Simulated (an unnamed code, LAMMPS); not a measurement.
**What do other settings change for amorphous 29Ga2O3-71GeO2 (mol %) (86 atoms)?**

Density of this cell: 4.12 g/cm³. The cell holds 86 atoms: 14 Ga, 17 Ge and 55 O. Its edges and angles: a = 10.758 Å, b = 10.758 Å, c = 10.758 Å, α = 90.0°, β = 90.0°, γ = 90.0°. 86 atoms (14 Fe, 17 Ge, 55 O) placed at random at 3.93 g/cm³, melted at 5000 K for 10 ps at fixed volume with the Morse and Coulomb pair potential with partial charges (Pedone, Malavasi, Menziani, Cormack and Segre, J. Phys. Chem. B 110, 11780 (2006)). Quenched from 5000 K to 300 K at 100 K/ps and fixed volume, held 5 ps, then minimised at fixed cell. Then Fe was replaced by Ga and the cell scaled by 1.006 (the potential has no terms for the new elements, so the cell is a start for a DFT relaxation).

Geometry: as in the input.

Reference run: Kohn-Sham DFT, PBE, PAW (set soft_2), plane waves (unnamed code), cutoff 420 eV, Γ point, fermi-dirac smearing of 0.025 eV.

```
r.m.s. force component                           : 0.8624 eV/Å
pressure                                         : -2.14 GPa
gap (highest filled to lowest empty level) : 1.028 eV
SCF cycles                                       : 10
time                                             : 32 s on 4 threads of Arm Neoverse V1, shared host
```

Variants, in no order:
A. dispersion D3(BJ)+ATM
B. functional HSE06
C. cutoff 300 eV
D. support functions low

**Question.** Rank the variants by how far their forces lie from the reference's, least first.

D, A, C, B.

```tsv
variant	Δ force, r.m.s. (meV/Å)	share of r.m.s. force (%)
D. support functions low	4.74	0.549
A. dispersion D3(BJ)+ATM	9.19	1.07
C. cutoff 300 eV	79.4	9.21
B. functional HSE06	186	21.6
```

[Logs are printed without paths, hosts, clocks, repeated set-up lines and the standing remarks that a program may print on its own settings, such as how far it seeks lower states.]

[Hosts, paths, dates, database ids (printed as entryN), source tags and the programs' standing remarks are cut or masked in the printed files.]
